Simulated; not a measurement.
**How many bands does the GW gap of GaAs (F-43m) need?**

Aim: see how the G0W0 gap of GaAs (F-43m) on PBE moves with empty bands and screening cutoff, and what each rung costs.

Calculated with an electronic-structure code; G0W0 on PBE, plane waves, PAW.

Most raw output is cut from this account.

## Step 1: The starting structure

Symmetry: F-43m, No. 216, cubic system. Conventional cell: a = 5.654 Å, b = 5.654 Å, c = 5.654 Å, α = 90.00°, β = 90.00°, γ = 90.00°. Nearest to Ga lie 4 As at 2.45 Å. Nearest to As lie 4 Ga at 2.45 Å. Farther neighbours are not listed.

The cell and positions come from the Crystallography Open Database and are kept as given unless a step says otherwise. The default PAW set here is soft_2. Its files were made with PBE.

## Step 2: 47 empty bands, screening to 60 eV

G0W0 replaces the xc potential by the self-energy, built once from these orbitals. Only a window of levels is corrected, while the sums run over the empty bands that the input names.

Input file input.yaml:

```yaml
crystal:
  lattice:
    - [0.0, 2.82685, 2.82685]
    - [2.82685, 0.0, 2.82685]
    - [2.82685, 2.82685, 0.0]
  atoms:
    - { symbol: Ga, position: [0.0, 0.0, 0.0] }
    - { symbol: As, position: [0.25, 0.25, 0.25] }
kpoints:
  mp_grid: { grid: [6, 6, 6] }
hamiltonian:
  xc: pbe
scf:
  occupations: { method: fixed }
gw:
  n_empty_bands: 47
  ecut_chi: 60
  qp_bands: [v2, c2]
  qp_kpoints: band_edges
  screening: { model: contour_deformation }
```

On the command line:

```
dft run input.yaml --threads 2 --pin off --max-ram 92160MiB --backend cuda --events-out ev --progress --plain --runs-dir out --devices 1 --max-vram 13GiB  # rebuilt from the run's record
```

Run time: 10 s. Hardware: 1 × NVIDIA H100 80GB HBM3 (shared by 6 runs) with 2 threads of AMD EPYC 7R13 (Zen 3), shared host; peak memory 1 GiB; 10 s of CPU time.

This step gave:

```yaml
bands_summed: 61
rpa_eps_infinity_on_this_mesh_eigenvalues: 50.52, 50.52, 50.52
plane_waves_in_the_screening_matrix: 59
q_points_in_the_mesh: 216
g0w0_gap_on_the_mesh: 1.354 eV
k_of_the_valence_top: 0, 0, 0
k_of_the_conduction_bottom: 0, 0, 0
starting_gap_on_the_mesh: 0.5135 eV
z_at_the_valence_top: 0.7512
z_at_the_conduction_bottom: 0.7613
least_direct_g0w0_gap_on_the_computed_points: 1.354 eV
```

The gap on the mesh goes from 0.51 eV to 1.35 eV, a correction of +0.84 eV. The program marks an edge row as in doubt. Between the two edge states, bare exchange in place of the xc potential would open the gap by 5.56 eV, and correlation takes back 4.72 eV.

## Step 3: 134 empty bands, screening to 120 eV

Another rung: the empty bands reach about as high as the screening cutoff, so the two stay in balance.

input.yaml, as its differences from that of step 2:

```diff
@@ -15,4 +15,4 @@
 gw:
-  n_empty_bands: 47
-  ecut_chi: 60
+  n_empty_bands: 134
+  ecut_chi: 120
   qp_bands: [v2, c2]
```

It took 15 s on 1 × NVIDIA H100 80GB HBM3 (shared by 6 runs) with 2 threads; peak memory 1.1 GiB.

This step gave:

* bands summed: 148
* RPA ε∞ on this mesh (eigenvalues): 50.64, 50.64, 50.64
* plane waves in the screening matrix: 137
* q-points in the mesh: 216
* G0W0 gap on the mesh: 1.281 eV
* k of the valence top: 0, 0, 0
* k of the conduction bottom: 0, 0, 0
* starting gap on the mesh: 0.5135 eV
* Z at the valence top: 0.7491
* Z at the conduction bottom: 0.7607
* least direct G0W0 gap on the computed points: 1.281 eV

Against the run with 6×6×6 mesh, 47 empty bands, screening to 60 eV, the gap moves by −0.07 eV.

## Step 4: 290 empty bands, screening to 200 eV

input.yaml, as its differences from that of step 3:

```diff
@@ -15,4 +15,4 @@
 gw:
-  n_empty_bands: 134
-  ecut_chi: 120
+  n_empty_bands: 290
+  ecut_chi: 200.0
   qp_bands: [v2, c2]
```

Elapsed: 19 s, on 1 × NVIDIA H100 80GB HBM3 (shared by 6 runs) with 2 threads; peak memory 1.4 GiB.

Numbers from this step:

```yaml
bands_summed: 304
rpa_eps_infinity_on_this_mesh_eigenvalues: 50.67, 50.67, 50.67
plane_waves_in_the_screening_matrix: 283
g0w0_gap_on_the_mesh: 1.151 eV
k_of_the_valence_top: 0, 0, 0
k_of_the_conduction_bottom: 0, 0, 0
starting_gap_on_the_mesh: 0.5135 eV
least_direct_g0w0_gap_on_the_computed_points: 1.151 eV
```

Against the run with 6×6×6 mesh, 134 empty bands, screening to 120 eV, the gap moves by −0.13 eV.

## Step 5: Changing the k mesh: 4×4×4 mesh, 134 empty bands, screening to 120 eV

A second mesh at equal bands and cutoff isolates the sampling error. Bands and cutoff differ from the step before, so it is read against an earlier run that matches them.

input.yaml, the sections that differ from step 4:

```yaml
kpoints:
  mp_grid: { grid: [4, 4, 4] }
gw:
  n_empty_bands: 134
  ecut_chi: 120
  qp_bands: [v2, c2]
  qp_kpoints: band_edges
  screening: { model: contour_deformation }
# crystal, hamiltonian, scf: as in step 4
```

The job ended after 8.9 s (1 × NVIDIA H100 80GB HBM3 (shared by 6 runs) with 2 threads; peak memory 1.1 GiB; 8.5 s of CPU time).

Numbers from this step:

```yaml
bands_summed: 148
rpa_eps_infinity_on_this_mesh_eigenvalues: 142.2, 142.2, 142.2
plane_waves_in_the_screening_matrix: 137
g0w0_gap_on_the_mesh: 1.297 eV
k_of_the_valence_top: 0, 0, 0
k_of_the_conduction_bottom: 0, 0, 0
starting_gap_on_the_mesh: 0.5045 eV
least_direct_g0w0_gap_on_the_computed_points: 1.297 eV
```

Against the run with 6×6×6 mesh, 134 empty bands, screening to 120 eV, the gap moves by +0.016 eV.

## Step 6: Changing the frequency model: 6×6×6 mesh, 134 empty bands, screening to 120 eV, plasmon pole

A plasmon pole stands in for the full frequency dependence of the screening; this run shows what that costs in accuracy.

input.yaml, the sections that differ from step 5:

```yaml
kpoints:
  mp_grid: { grid: [6, 6, 6] }
gw:
  n_empty_bands: 134
  ecut_chi: 120
  qp_bands: [v2, c2]
  qp_kpoints: band_edges
  screening: { model: godby_needs }
# crystal, hamiltonian, scf: as in step 5
```

The job ended after 22 s (1 × NVIDIA H100 80GB HBM3 (shared by 6 runs) with 2 threads; peak memory 1.3 GiB).

Numbers from this step:

```
bands summed                                 : 148
plasmon-pole fit frequency                   : 29.23 eV
RPA ε∞ on this mesh (eigenvalues)            : 50.64, 50.64, 50.64
plane waves in the screening matrix          : 137
G0W0 gap on the mesh                         : 1.384 eV
k of the valence top                         : 0, 0, 0
k of the conduction bottom                   : 0, 0, 0
starting gap on the mesh                     : 0.5135 eV
least direct G0W0 gap on the computed points : 1.384 eV
```

Against the run with 6×6×6 mesh, 134 empty bands, screening to 120 eV, the gap moves by +0.10 eV.

## Step 7: Changing the files: 6×6×6 mesh, 134 empty bands, screening to 120 eV, hard PAW files

Other atomic data (hard PAW) test the pseudisation: the cutoff goes from 420 to 1020 eV and the valence electrons from 28 to 36, which opens shells that were frozen.

input.yaml, as its differences from that of step 6:

```diff
@@ -12,2 +12,3 @@
   xc: pbe
+  pseudopotentials: { kind: paw, source: dft }
 scf:
@@ -19,2 +20,2 @@
   qp_kpoints: band_edges
-  screening: { model: godby_needs }
+  screening: { model: contour_deformation }
```

Run time: 17 s. Hardware: 1 × NVIDIA H100 80GB HBM3 (shared by 6 runs) with 2 threads; peak memory 1.3 GiB.

This step gave:

```yaml
bands_summed: 152
rpa_eps_infinity_on_this_mesh_eigenvalues: 49.71, 49.71, 49.71
plane_waves_in_the_screening_matrix: 137
g0w0_gap_on_the_mesh: 1.284 eV
k_of_the_valence_top: 0, 0, 0
k_of_the_conduction_bottom: 0, 0, 0
starting_gap_on_the_mesh: 0.5181 eV
least_direct_g0w0_gap_on_the_computed_points: 1.284 eV
```

Against the run with 6×6×6 mesh, 134 empty bands, screening to 120 eV, the gap moves by +0.003 eV.

## Step 8: Convergence and cost

Times are wall times on 1 × NVIDIA H100 80GB HBM3 (shared by 6 runs) with 2 threads of AMD EPYC 7R13 (Zen 3), shared host, good to a factor of about two.

```
 mesh        files            frequency  bands summed  cutoff (eV)  start (eV)  G0W0 (eV)   time  host memory (GiB)
6×6×6  default PAW  contour deformation            61           60       0.514      1.354   10 s                1.0
6×6×6  default PAW  contour deformation           148          120       0.514      1.281   15 s                1.1
6×6×6  default PAW  contour deformation           304          200       0.514      1.151   19 s                1.4
4×4×4  default PAW  contour deformation           148          120       0.505      1.297  8.9 s                1.1
6×6×6  default PAW         plasmon pole           148          120       0.514      1.384   22 s                1.3
6×6×6     hard PAW  contour deformation           152          120       0.518      1.284   17 s                1.3
```

The parts of the quasiparticle energy at the two band edges (eV; QP = start + Σx + Σc − Vxc):

```
      run               edge  start      Σx     Σc     Vxc     Z    QP
 61 bands        valence top   8.19  -16.86   1.41  -15.32  0.75  8.05
 61 bands  conduction bottom   8.70  -11.97  -3.31  -15.98  0.76  9.41
148 bands        valence top   8.19  -16.86   1.09  -15.32  0.75  7.73
148 bands  conduction bottom   8.70  -11.97  -3.71  -15.98  0.76  9.01
304 bands        valence top   8.19  -16.86   0.96  -15.32  0.75  7.61
304 bands  conduction bottom   8.70  -11.97  -3.96  -15.98  0.76  8.76
```

## Step 9: Outcome

```yaml
61_bands_60_ev: 1.354 eV
148_bands_120_ev: 1.281 eV
304_bands_200_ev: 1.151 eV
estimated_limit_in_bands_and_cutoff: 1.03 eV
mesh_and_start: 6×6×6, PBE
```

A line in one over the bands through the two highest rungs gives 1.03 eV, −0.12 eV from the top rung; the pair below gives 1.23 eV, so the estimate is still falling. The rungs stand 0.33 eV (61 bands), 0.25 eV (148 bands) and 0.12 eV (304 bands) from it. From 61 to 304 bands the gap moves by −0.20 eV. Σc changes by −0.45 eV at the valence top and −0.65 eV at the conduction bottom, so the levels themselves move more than the gap between them. On the 4×4×4 mesh in place of 6×6×6 the gap differs by +0.02 eV, of which −0.01 eV is already in the start. The plasmon-pole model gives +0.10 eV against contour deformation, 13 % of the correction, and saved no time in this program. Hard PAW files move the gap by +0.003 eV at equal bands and cutoff, +0.005 eV of it in the start. The 6×6×6 mesh is coarse for this cell (its supercell is 24 Å along the shortest edge). The RPA ε∞ on it, from the PBE start, is 50.67; such meshes misread the long-range screening, most where the gap is narrow. The RPA ε∞ on this mesh reaches over 25; with a narrow direct gap a coarse mesh can overstate it, and the correction is then too small. The many-body steps are scalar-relativistic: spin-orbit coupling is not in them.

[Paths, hosts, dates, memory and timing lines, banners, echoed tables and standing remarks are left out of the program output.]

[Logs are printed without paths, hosts, clocks, repeated set-up lines and the standing remarks that a program may print on its own settings, such as how far it seeks lower states.]

[Runs of the session that timed out or met a known fault of the program may be left out.]

[Cells called generated may have been cut or substituted from an entry of the Crystallography Open Database or the Materials Project.]

[Hosts, paths, dates, database ids (printed as entryN), source tags and the programs' standing remarks are cut or masked in the printed files.]
